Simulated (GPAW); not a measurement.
The N K edge of atom 3 in Nb2N (P-3m1), with 6 Nb at 2.18 Å (octahedral, site symmetry -3m), was computed in 2 ways: excited-electron core hole (neutral cell) and no core hole. Program and functional: GPAW, LDA, Gaussian full width 0.9 eV up to 4 eV, rising linearly to 3.5 eV at 25 eV; cells of 3 and 9 atoms (the run without a hole in the smaller).

Each run is counted from its own lowest empty level or Fermi level and scaled to a mean of 1 over its first 20 eV.

```tsv
E (eV)	run 1	run 2
-2.0	0.00	0.00
-1.0	0.01	0.00
0.0	1.11	0.35
1.0	2.67	1.34
2.0	1.95	1.95
3.0	1.54	1.53
4.0	1.73	1.87
5.0	1.35	1.97
6.0	0.64	1.27
7.0	0.65	0.74
8.0	0.72	0.78
9.0	0.75	0.69
10.0	0.94	0.88
11.0	0.89	1.04
12.0	0.76	0.84
13.0	0.81	0.78
14.0	0.75	0.83
15.0	0.67	0.74
16.0	0.65	0.68
17.0	0.56	0.63
18.0	0.45	0.51
19.0	0.44	0.43
20.0	0.53	0.44
21.0	0.62	0.51
22.0	0.69	0.57
23.0	0.71	0.61
24.0	0.72	0.61
25.0	0.73	0.62
26.0	0.76	0.65
27.0	0.80	0.69
28.0	0.80	0.72
29.0	0.75	0.72
30.0	0.70	0.69
31.0	0.68	0.64
32.0	0.70	0.62
```

Question: Which run is which?

Run 1: excited-electron core hole (neutral cell) (area from −2 to 6 eV 10.7, main maxima 1.1 eV (2.69), 3.8 eV (1.74) and 10.3 eV (0.97)). Run 2: no core hole (area from −2 to 6 eV 9.7, main maxima 1.8 eV (2.02), 5.0 eV (1.97), 10.8 eV (1.05) and 13.8 eV (0.83)). With each curve scaled to its own mean, the area from −2 to 6 eV with the hole is 10.7 against 9.7, and the centre of weight from −1 to 20 eV moves by -0.7 eV (first and strongest maxima below 20 eV: 1.8 eV (2.02), 5.0 eV (1.97) and 10.8 eV (1.05) without the hole, 1.1 eV (2.69), 3.8 eV (1.74) and 10.3 eV (0.97) with it); the shape changes all the same, by 35 % r.m.s.

What the underlying runs cost (GPAW, LDA, Nb2N, cutoff 500 eV), all on 4 MPI ranks of Intel Xeon 6975P-C (Granite Rapids), shared host:

| run | atoms | k-mesh | spectrum's k-mesh | empty bands | core hole | wall time |
| --- | --- | --- | --- | --- | --- | --- |
| SCF | 3 | 9×9×5 | – | – | – | 8.8 s |
| core-level spectrum | 3 | 12×12×7 | 10×10×6 | 38 | – | 61 s |
| core-level spectrum | 9 | 5×5×5 | 6×6×6 | 108 | XCH | 3 min |

[Banner, clock and machine lines of the logs are left out without a mark of their own.]

[Logs are printed without paths, hosts, clocks, repeated set-up lines and the standing remarks that a program may print on its own settings, such as how far it seeks lower states.]

[Hosts, paths, dates, database ids (printed as entryN), source tags and the programs' standing remarks are cut or masked in the printed files.]

[Lists of maxima count a maximum above −3 eV only where it reaches 4 % of the highest in the window and stands out from its surroundings by 2 % of it (1.5 % where it reaches 55 %); shoulders and weaker maxima are passed over, and of the rest the first, up to two pre-edge ones and the few strongest are named.]
